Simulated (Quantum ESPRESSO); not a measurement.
# CsBr (Pm-3m): phonons by level of theory, part 2 of 4

Wanted: the same phonon run on CsBr (Pm-3m) at several levels.

Quantum ESPRESSO 7.5; DFT LDA, scalar-relativistic, plane waves, PseudoDojo norm-conserving pseudopotentials.

So far. Step 2 (A probe with smearing): A gap of 4.1 eV opens on this mesh, so the crystal is taken as an insulator; the start stands at -1.7 GPa. Step 4 (Ground state): The cell stands at -0.008 GPa, close enough for phonons.

The database entry behind the starting cell differs from later determinations by our own check (0.1 to 0.3 % short, probably kX units), so it need not match the best structure at ambient conditions.

## 5. Linear response at Γ

At q = 0 one unit cell holds all displacements; symmetry groups them into irreducible representations that are solved one by one. The response to a field gives ε∞ and the Born charges, which polar modes need.

ph.in reads:

```
phonons
&inputph
   prefix = 'x'
   outdir = './tmp'
   fildyn = 'g.dyn'
   tr2_ph = 1.0d-18
   epsil = .true.
/
0.000000000000 0.000000000000 0.000000000000
```

Launch:

```console
OMP_NUM_THREADS=1 mpirun -n 4 ph.x -nk 4 -in ph.in > ph.out
```

What it wrote:

```text
[banners, grids, parts of the stress and lines that vanish by symmetry left out]
[banner, memory and clock lines left out]
Program PHONON v.7.5

     ./tmp/x.save/

     IMPORTANT: XC functional enforced from input :
     Exchange-correlation= PW
                           (   1   4   0   0   0   0   0)
     Any further DFT definition will be discarded
     Please, verify this is what you really want

     G-vector sticks info

     Reading collected, re-writing distributed wavefunctions in ./tmp/

     Number and degeneracy of irreps per q-point
       N         xq(1)         xq(2)         xq(3)   N irreps
       1   0.000000000   0.000000000   0.000000000       2
        3   3

     Calculation of q =    0.0000000   0.0000000   0.0000000

     phonons

     bravais-lattice index     =            1
     lattice parameter (alat)  =       7.8190  a.u.
     unit-cell volume          =     478.0239 (a.u.)^3
     number of atoms/cell      =            2
     number of atomic types    =            2
     kinetic-energy cut-off    =      48.0000  Ry
     charge density cut-off    =     192.0000  Ry
     convergence threshold     =      1.0E-18
     beta                      =       0.7000
     number of iterations used =            4
     Exchange-correlation= PW
                           (   1   4   0   0   0   0   0)

     celldm(1)=    7.81898  celldm(2)=    0.00000  celldm(3)=    0.00000
     celldm(4)=    0.00000  celldm(5)=    0.00000  celldm(6)=    0.00000

     crystal axes: (cart. coord. in units of alat)
               a(1) = (  1.0000  0.0000  0.0000 )
               a(2) = (  0.0000  1.0000  0.0000 )
               a(3) = (  0.0000  0.0000  1.0000 )

     reciprocal axes: (cart. coord. in units 2 pi/alat)
               b(1) = (  1.0000  0.0000  0.0000 )
               b(2) = (  0.0000  1.0000  0.0000 )
               b(3) = (  0.0000  0.0000  1.0000 )

     Atoms inside the unit cell:

     Cartesian axes

     site n.  atom      mass           positions (alat units)
        1  Cs    132.9055   tau(    1) = (    0.00000    0.00000    0.00000  )
        2  Br     79.9040   tau(    2) = (    0.50000    0.50000    0.50000  )

     Computing dynamical matrix for
                    q = (   0.0000000   0.0000000   0.0000000 )

     49 Sym.Ops. (with q -> -q+G )

     G cutoff =  297.3317  (  21559 G-vectors)     FFT grid: ( 36, 36, 36)
     number of k points=    20
                       cart. coord. in units 2pi/alat
        k(    1) = (   0.0000000   0.0000000   0.0000000), wk =   0.0092593
        k(    2) = (   0.0000000   0.0000000   0.1666667), wk =   0.0555556
        k(    3) = (   0.0000000   0.0000000   0.3333333), wk =   0.0555556
        [... further k-points left out ...]

     PseudoPot. # 1 for Cs read from file:
     ./pseudo/Cs.upf
     Pseudo is Norm-conserving + core correction, Zval =  9.0
     Using radial grid of 2328 points,  8 beta functions with:
                l(1) =   0
                l(2) =   0
                l(3) =   1
                l(4) =   1
                l(5) =   2
                l(6) =   2
                l(7) =   3
                l(8) =   3

     PseudoPot. # 2 for Br read from file:
     ./pseudo/Br.upf
     Pseudo is Norm-conserving + core correction, Zval =  7.0
     Using radial grid of 1084 points,  6 beta functions with:
                l(1) =   0
                l(2) =   0
                l(3) =   1
                l(4) =   1
                l(5) =   2
                l(6) =   2

     Mode symmetry, O_h (m-3m)  point group:

     Electric field:
     Dielectric constant
     Born effective charges as d Force / d E

     Atomic displacements:
     There are    2 irreducible representations

     Representation     1      3 modes -  To be done

     Representation     2      3 modes -  To be done

     Alpha used in Ewald sum =   1.9000

     Electric Fields Calculation

      iter #   1   av.it.:   5.7
      thresh= 1.000E-02 alpha_mix =  0.700 |ddv_scf|^2 =  2.290E-07

      iter #   2   av.it.:  11.6
      thresh= 4.785E-05 alpha_mix =  0.700 |ddv_scf|^2 =  1.618E-08

      iter #   3   av.it.:  11.2
      thresh= 1.272E-05 alpha_mix =  0.700 |ddv_scf|^2 =  2.269E-10

      iter #   4   av.it.:  11.3
      thresh= 1.506E-06 alpha_mix =  0.700 |ddv_scf|^2 =  2.326E-11

      iter #   5   av.it.:  11.1
      thresh= 4.823E-07 alpha_mix =  0.700 |ddv_scf|^2 =  3.735E-13

      iter #   6   av.it.:  11.2
      thresh= 6.111E-08 alpha_mix =  0.700 |ddv_scf|^2 =  1.190E-15

      iter #   7   av.it.:  11.6
      thresh= 3.450E-09 alpha_mix =  0.700 |ddv_scf|^2 =  5.047E-17

      iter #   8   av.it.:  11.6
      thresh= 7.104E-10 alpha_mix =  0.700 |ddv_scf|^2 =  3.329E-20

     End of electric fields calculation

          Dielectric constant in cartesian axis

          (       3.392103401       0.000000000       0.000000000 )
          (       0.000000000       3.392103401       0.000000000 )
          (       0.000000000       0.000000000       3.392103401 )

          Effective charges (d Force / dE) in cartesian axis without acoustic sum rule applied (asr)

           atom    1  Cs    Mean Z*:        1.33025
      Ex  (        1.33025        0.00000        0.00000 )
      Ey  (        0.00000        1.33025        0.00000 )
      Ez  (        0.00000        0.00000        1.33025 )
           atom    2  Br    Mean Z*:       -1.33474
      Ex  (       -1.33474        0.00000        0.00000 )
      Ey  (        0.00000       -1.33474        0.00000 )
      Ez  (        0.00000        0.00000       -1.33474 )

          Effective charges Sum: Mean:       -0.00449
             -0.00449        0.00000        0.00000
              0.00000       -0.00449        0.00000
              0.00000        0.00000       -0.00449

          Effective charges (d Force / dE) in cartesian axis with asr applied:
           atom    1  Cs    Mean Z*:        1.33250
      E*x (        1.33250        0.00000        0.00000 )
      E*y (        0.00000        1.33250        0.00000 )
      E*z (        0.00000        0.00000        1.33250 )
           atom    2  Br    Mean Z*:       -1.33250
      E*x (       -1.33250        0.00000        0.00000 )
      E*y (        0.00000       -1.33250        0.00000 )
      E*z (        0.00000        0.00000       -1.33250 )

     Representation #   1 modes #   1   2   3

     Self-consistent Calculation

      iter #   1   av.it.:   4.9
      thresh= 1.000E-02 alpha_mix =  0.700 |ddv_scf|^2 =  3.094E-07

      iter #   2   av.it.:  11.1
      thresh= 5.562E-05 alpha_mix =  0.700 |ddv_scf|^2 =  5.422E-08

      iter #   3   av.it.:  11.1
      thresh= 2.329E-05 alpha_mix =  0.700 |ddv_scf|^2 =  3.578E-10

      iter #   4   av.it.:  11.5
      thresh= 1.892E-06 alpha_mix =  0.700 |ddv_scf|^2 =  1.203E-11

      iter #   5   av.it.:  11.6
      thresh= 3.468E-07 alpha_mix =  0.700 |ddv_scf|^2 =  3.720E-13

      iter #   6   av.it.:  11.3
      thresh= 6.099E-08 alpha_mix =  0.700 |ddv_scf|^2 =  5.628E-16

[...]
End of self-consistent calculation

     Convergence has been achieved

     Representation #   2 modes #   4   5   6

     Self-consistent Calculation

[...]
iter #   2   av.it.:  11.1
      thresh= 5.634E-05 alpha_mix =  0.700 |ddv_scf|^2 =  5.512E-08

      iter #   3   av.it.:  11.1
      thresh= 2.348E-05 alpha_mix =  0.700 |ddv_scf|^2 =  4.090E-10

      iter #   4   av.it.:  11.0
      thresh= 2.022E-06 alpha_mix =  0.700 |ddv_scf|^2 =  1.136E-11

      iter #   5   av.it.:  11.6
      thresh= 3.370E-07 alpha_mix =  0.700 |ddv_scf|^2 =  1.125E-13

      iter #   6   av.it.:  11.4
      thresh= 3.355E-08 alpha_mix =  0.700 |ddv_scf|^2 =  4.785E-16

      iter #   7   av.it.:  11.0
      thresh= 2.187E-09 alpha_mix =  0.700 |ddv_scf|^2 =  3.422E-17

      iter #   8   av.it.:  11.4
      thresh= 5.850E-10 alpha_mix =  0.700 |ddv_scf|^2 =  2.307E-19

     End of self-consistent calculation

     Convergence has been achieved

     Number of q in the star =    1
     List of q in the star:
          1   0.000000000   0.000000000   0.000000000

          Dielectric constant in cartesian axis

          (       3.392103401       0.000000000       0.000000000 )
          (       0.000000000       3.392103401       0.000000000 )
          (       0.000000000       0.000000000       3.392103401 )

          Effective charges (d Force / dE) in cartesian axis without acoustic sum rule applied (asr)

           atom    1  Cs    Mean Z*:        1.33025
      Ex  (        1.33025        0.00000        0.00000 )
      Ey  (        0.00000        1.33025        0.00000 )
      Ez  (        0.00000        0.00000        1.33025 )
           atom    2  Br    Mean Z*:       -1.33474
      Ex  (       -1.33474        0.00000        0.00000 )
      Ey  (        0.00000       -1.33474        0.00000 )
      Ez  (        0.00000        0.00000       -1.33474 )

          Effective charges Sum: Mean:       -0.00449
             -0.00449        0.00000        0.00000
              0.00000       -0.00449        0.00000
              0.00000        0.00000       -0.00449

          Effective charges (d Force / dE) in cartesian axis with asr applied:
           atom    1  Cs    Mean Z*:        1.33250
      E*x (        1.33250        0.00000        0.00000 )
      E*y (        0.00000        1.33250        0.00000 )
      E*z (        0.00000        0.00000        1.33250 )
           atom    2  Br    Mean Z*:       -1.33250
      E*x (       -1.33250        0.00000        0.00000 )
      E*y (        0.00000       -1.33250        0.00000 )
      E*z (        0.00000        0.00000       -1.33250 )

     Diagonalizing the dynamical matrix

     q = (    0.000000000   0.000000000   0.000000000 )

 **************************************************************************
     freq (    1) =       0.013848 [THz] =       0.461910 [cm-1]
     freq (    2) =       0.013848 [THz] =       0.461910 [cm-1]
     freq (    3) =       0.013848 [THz] =       0.461910 [cm-1]
     freq (    4) =       2.449654 [THz] =      81.711669 [cm-1]
     freq (    5) =       2.449654 [THz] =      81.711669 [cm-1]
     freq (    6) =       2.449654 [THz] =      81.711669 [cm-1]
 **************************************************************************

     Mode symmetry, O_h (m-3m)  point group:

     freq (   1-   3) =          0.5  [cm-1]   --> T_1u G_15  G_4- I
     freq (   4-   6) =         81.7  [cm-1]   --> T_1u G_15  G_4- I
```

It took 73 s on 4 MPI ranks of Intel Xeon at 2.70GHz, shared host; 4.8 min of CPU time.

Read from the output:

| Property | Result |
| --- | --- |
| miss of the charge sum rule | 0.004490 e |
| largest acoustic frequency at the zone centre before the sum rule | 0.46 cm⁻¹ |
| highest optical zone-centre mode (no LO-TO term) | 81.71 cm⁻¹ |
| lowest optical zone-centre mode | 81.71 cm⁻¹ |
| mean high-frequency dielectric constant | 3.392 |
| largest Born charge in size (third of the trace) | 1.335 e |

Born charge (rows field, columns displacement), before the sum rule (e), principal values of the symmetric part by kind of site:

```tsv
atom	atoms with these values	low	middle	high	mean
Cs1	1	1.33	1.33	1.33	1.33
Br2	1	-1.33	-1.33	-1.33	-1.33
```

In full for Br2:

```
-1.33  0.00  0.00
 0.00 -1.33  0.00
 0.00  0.00 -1.33
```

High-frequency dielectric tensor:

```
3.39 0.00 0.00
0.00 3.39 0.00
0.00 0.00 3.39
```

The acoustic modes at Γ come out as far as 0.5 cm⁻¹ from zero, where they should vanish, a small numerical error; the Born charges miss their sum rule by 0.0045 e, which is good.

## 6. Zone-centre analysis

A rigid shift of the crystal must cost nothing, but grids and finite bases break this; the acoustic sum rule is imposed before the matrix is diagonalised again. With Born charges the intensities follow, and the static dielectric tensor.

dynmat.in reads:

```
&input
   fildyn = 'g.dyn'
   asr = 'simple'
   fileig = 'dynmat.eig'
   lperm = .true.
/
```

Launch:

```console
dynmat.x -in dynmat.in > dynmat.out
```

What it wrote:

```text
[banner, memory and clock lines left out]
Program DYNMAT v.7.5

     Reading Dynamical Matrix from file g.dyn
     ...Force constants read
     ...epsilon and Z* read
     A direction for q was not specified:TO-LO splitting will be absent

     Polarizability (A^3 units)
     multiply by 0.556369 for Clausius-Mossotti correction
        13.484134    0.000000    0.000000
         0.000000   13.484134    0.000000
         0.000000    0.000000   13.484134

     IR activities are in (D/A)^2/amu units

# mode   [cm-1]    [THz]      IR
    1     -0.00   -0.0000    0.0000
    2     -0.00   -0.0000    0.0000
    3      0.00    0.0000    0.0000
    4     81.71    2.4496    0.8209
    5     81.71    2.4496    0.8209
    6     81.71    2.4496    0.8209

Electronic dielectric permittivity tensor (relative, adimensional)
         3.392103    0.000000    0.000000
         0.000000    3.392103    0.000000
         0.000000    0.000000    3.392103

 ... with zone-center polar mode contributions
         7.093983    0.000000    0.000000
         0.000000    7.093983    0.000000
         0.000000    0.000000    7.093983
```

It took 0.74 s on 1 thread.

Numbers from this step:

| Quantity | Value |
| --- | --- |
| mean static dielectric constant | 7.094 |

Unit eigenvectors of the mass-weighted matrix after the sum rule; no LO-TO term. The modes at Γ (shares of kinetic energy by element, %):

```tsv
mode	frequency (cm⁻¹)	symmetry	Cs %	Br %
1	0.0	acoustic	62	38
2	0.0	acoustic	62	38
3	0.0	acoustic	62	38
4	81.7	T1u	38	62
5	81.7	T1u	38	62
6	81.7	T1u	38	62
```

Displacements in mode 5 (81.7 cm⁻¹), the largest set to 1:
```
Cs1  0.00  0.00 -0.60
Br2  0.00  0.00  1.00
```

Degenerate modes summed, no LO-TO term. Infrared lines, with heights relative to the strongest:

```tsv
position (cm⁻¹)	lines merged	label	IR intensity, relative
82	3	T1u	100
```

Static dielectric tensor (ions relaxed, fixed cell):

```
7.09 0.00 0.00
0.00 7.09 0.00
0.00 0.00 7.09
```

The rule moves no optical mode by more than 0.1 cm⁻¹.

## 7. Modes along a direction of q (1 0 0)

A longitudinal polar mode sets up a macroscopic field that stiffens it; the term hangs on the direction from which q goes to zero.

dynmat.in reads:

```
&input
   fildyn = 'g.dyn'
   asr = 'simple'
   fileig = 'dynmat.eig'
   q(1) = 1.0
   q(2) = 0.0
   q(3) = 0.0
/
```

Launch:

```console
dynmat.x -in dynmat.in > dynmat.out
```

What it wrote:

```text
[banner, memory and clock lines left out]
Program DYNMAT v.7.5

     Reading Dynamical Matrix from file g.dyn
     ...Force constants read
     ...epsilon and Z* read

     Polarizability (A^3 units)
     multiply by 0.556369 for Clausius-Mossotti correction
        13.484134    0.000000    0.000000
         0.000000   13.484134    0.000000
         0.000000    0.000000   13.484134

     IR activities are in (D/A)^2/amu units

# mode   [cm-1]    [THz]      IR
    1     -0.00   -0.0000    0.0000
    2     -0.00   -0.0000    0.0000
    3     -0.00   -0.0000    0.0000
    4     81.71    2.4496    0.8209
    5     81.71    2.4496    0.8209
    6    118.17    3.5425    0.8209
```

The job ended after 0.74 s (1 thread).

This step gave:

```yaml
highest_mode_moved_by_the_lo_to_term: 118.2 cm⁻¹
```

Zone-centre frequencies as printed; negative means imaginary. Modes:

```tsv
mode	frequency (cm⁻¹)
1	0
2	0
3	0
4	81.71
5	81.71
6	118.2
```

The field moves one mode, from 82 to 118 cm⁻¹; the others stay.

## 8. Relaxing the cell and atoms, PBE, PseudoDojo NC

Each level has its own equilibrium cell, and frequencies belong to that cell.

The potential files change with the level, under the same file names as before.

This step: DFT PBE, scalar-relativistic, plane waves, PseudoDojo norm-conserving pseudopotentials (Quantum ESPRESSO 7.5).

relax.in reads:

```
&control
   calculation = 'vc-relax'
   prefix = 'x'
   outdir = './tmp'
   pseudo_dir = './pseudo'
   tprnfor = .true.
   tstress = .true.
   forc_conv_thr = 2.0d-05
   etot_conv_thr = 1.0d-07
   nstep = 40
/
&system
   ibrav = 1
   celldm(1) = 7.81897563
   nat = 2
   ntyp = 2
   ecutwfc = 60
   occupations = 'fixed'
   nbnd = 10
/
&electrons
   conv_thr = 1.0d-11
   mixing_beta = 0.7
   electron_maxstep = 100
/
&ions
/
&cell
   press_conv_thr = 0.2
/
ATOMIC_SPECIES
 Cs    132.9055  Cs.upf
 Br     79.9040  Br.upf
ATOMIC_POSITIONS crystal
 Cs     0.000000000   0.000000000   0.000000000
 Br     0.500000000   0.500000000   0.500000000
K_POINTS automatic
 6 6 6 0 0 0
```

Launch:

```console
OMP_NUM_THREADS=1 mpirun -n 4 pw.x -nk 4 -in relax.in > relax.out
```

What it wrote:

```text
[banners, grids, parts of the stress and lines that vanish by symmetry left out]
[banner, memory and clock lines left out]
Program PWSCF v.7.5

[...]
kinetic-energy cutoff     =      60.0000  Ry
     charge density cutoff     =     240.0000  Ry
     scf convergence threshold =      1.0E-11
[...]
energy convergence thresh.=      1.0E-07
     force convergence thresh. =      2.0E-05
     press convergence thresh. =      2.0E-01
     Exchange-correlation= PBE
                           (   1   4   3   4   0   0   0)
[...]
48 Sym. Ops., with inversion, found
[...]
number of k points=    20
[...]
End of self-consistent calculation
[...]
highest occupied, lowest unoccupied level (ev):     4.1117    8.8751
!    total energy              =     -78.47106246 Ry
[...]
convergence has been achieved in   9 iterations
[...]
press convergence thresh. =      2.0E-01
     Exchange-correlation= PBE
                           (   1   4   3   4   0   0   0)
[...]
48 Sym. Ops., with inversion, found
[...]
number of k points=    20
[...]
c_bands:  1 eigenvalues not converged
     c_bands:  1 eigenvalues not converged
     c_bands:  1 eigenvalues not converged
     c_bands:  1 eigenvalues not converged
[...]
End of self-consistent calculation
[...]
highest occupied, lowest unoccupied level (ev):     2.5750    6.8343
!    total energy              =     -78.47986589 Ry
[...]
convergence has been achieved in  13 iterations
[...]
atom    1 type  1   force =     0.00000000    0.00000000    0.00000000
     atom    2 type  2   force =     0.00000000    0.00000000    0.00000000
     Total force =     0.000000     Total SCF correction =     0.000000
[...]
total   stress  (Ry/bohr**3)                   (kbar)     P=        0.01
[...]
XML data file, charge density, pseudopotentials, collected wavefunctions
```

Run time: 57 s. Hardware: 4 MPI ranks.

The steps of the relaxation:

```tsv
step	energy less that of the first step (eV)	largest force (eV/Å)	pressure (GPa)	volume (Å³)
1	0.0000	0.0000	3.36	70.84
2	-0.0239	0.0000	2.91	72.06
3	-0.0466	0.0000	2.45	73.42
4	-0.0741	0.0000	1.82	75.49
5	-0.1023	0.0000	1.04	78.67
6	-0.1190	0.0000	0.17	83.30
7	-0.1196	0.0000	0.02	84.29
8	-0.1196	0.0000	0.00	84.43
9	-0.1196	0.0000	0.00	84.44
10	-0.1198	0.0000	0.00	84.44
```

```tsv
conventional cell, symmetrised	before	after	change
a (Å)	4.138	4.387	+6.0 %
b (Å)	4.138	4.387	+6.0 %
c (Å)	4.138	4.387	+6.0 %
volume (Å³/atom)	35.42	42.22	+19.2 %
```

The relaxed structure:

```
CELL_PARAMETERS angstrom
4.38707 0.00000 0.00000
0.00000 4.38707 0.00000
0.00000 0.00000 4.38707
ATOMIC_POSITIONS crystal
Cs 0.00000 0.00000 0.00000
Br 0.50000 0.50000 0.50000
```

Read from the output:

| Quantity | Value |
| --- | --- |
| volume per atom | 42.22 Å³ |
| pressure | 0.001 GPa |
| gap on the k-mesh | 4.259 eV |

The volume changes by +19.2 % from the cell with which this run began.

## 9. Self-consistent run for the response, PBE, PseudoDojo NC

scf.in reads:

```
&control
   calculation = 'scf'
   prefix = 'x'
   outdir = './tmp'
   pseudo_dir = './pseudo'
   tprnfor = .true.
   tstress = .true.
/
&system
   ibrav = 1
   celldm(1) = 8.29035696
   nat = 2
   ntyp = 2
   ecutwfc = 50.0
   occupations = 'fixed'
   nbnd = 10
/
&electrons
   conv_thr = 1.0d-12
   mixing_beta = 0.7
   electron_maxstep = 100
/
ATOMIC_SPECIES
 Cs    132.9055  Cs.upf
 Br     79.9040  Br.upf
ATOMIC_POSITIONS crystal
 Cs     0.000000000   0.000000000   0.000000000
 Br     0.500000000   0.500000000   0.500000000
K_POINTS automatic
 6 6 6 0 0 0
```

Launch:

```console
OMP_NUM_THREADS=1 mpirun -n 4 pw.x -nk 4 -in scf.in > scf.out
```

What it wrote:

```text
[banners, grids, parts of the stress and lines that vanish by symmetry left out]
[banner, memory and clock lines left out]
Program PWSCF v.7.5

[...]
kinetic-energy cutoff     =      50.0000  Ry
     charge density cutoff     =     200.0000  Ry
     scf convergence threshold =      1.0E-12
[...]
Exchange-correlation= PBE
                           (   1   4   3   4   0   0   0)
[...]
48 Sym. Ops., with inversion, found
[...]
number of k points=    20
[...]
c_bands:  1 eigenvalues not converged
[...]
End of self-consistent calculation
[...]
highest occupied, lowest unoccupied level (ev):     2.5752    6.8342
!    total energy              =     -78.47984322 Ry
[...]
convergence has been achieved in  10 iterations
[...]
atom    1 type  1   force =     0.00000000    0.00000000    0.00000000
     atom    2 type  2   force =     0.00000000    0.00000000    0.00000000
     Total force =     0.000000     Total SCF correction =     0.000000
[...]
total   stress  (Ry/bohr**3)                   (kbar)     P=       -0.01
[...]
XML data file, charge density, pseudopotentials, collected wavefunctions
```

The job ended after 9 s (4 MPI ranks).

Read from the output:

| Item | Value |
| --- | --- |
| pressure | -0.001 GPa |

(Part 2 of 4 ends here.)

[Host names and launcher messages were left out of these logs when they were recorded.]

[Logs are printed without paths, hosts, clocks, repeated set-up lines and the standing remarks that a program may print on its own settings, such as how far it seeks lower states.]

[Hosts, paths, dates, database ids (printed as entryN), source tags and the programs' standing remarks are cut or masked in the printed files.]
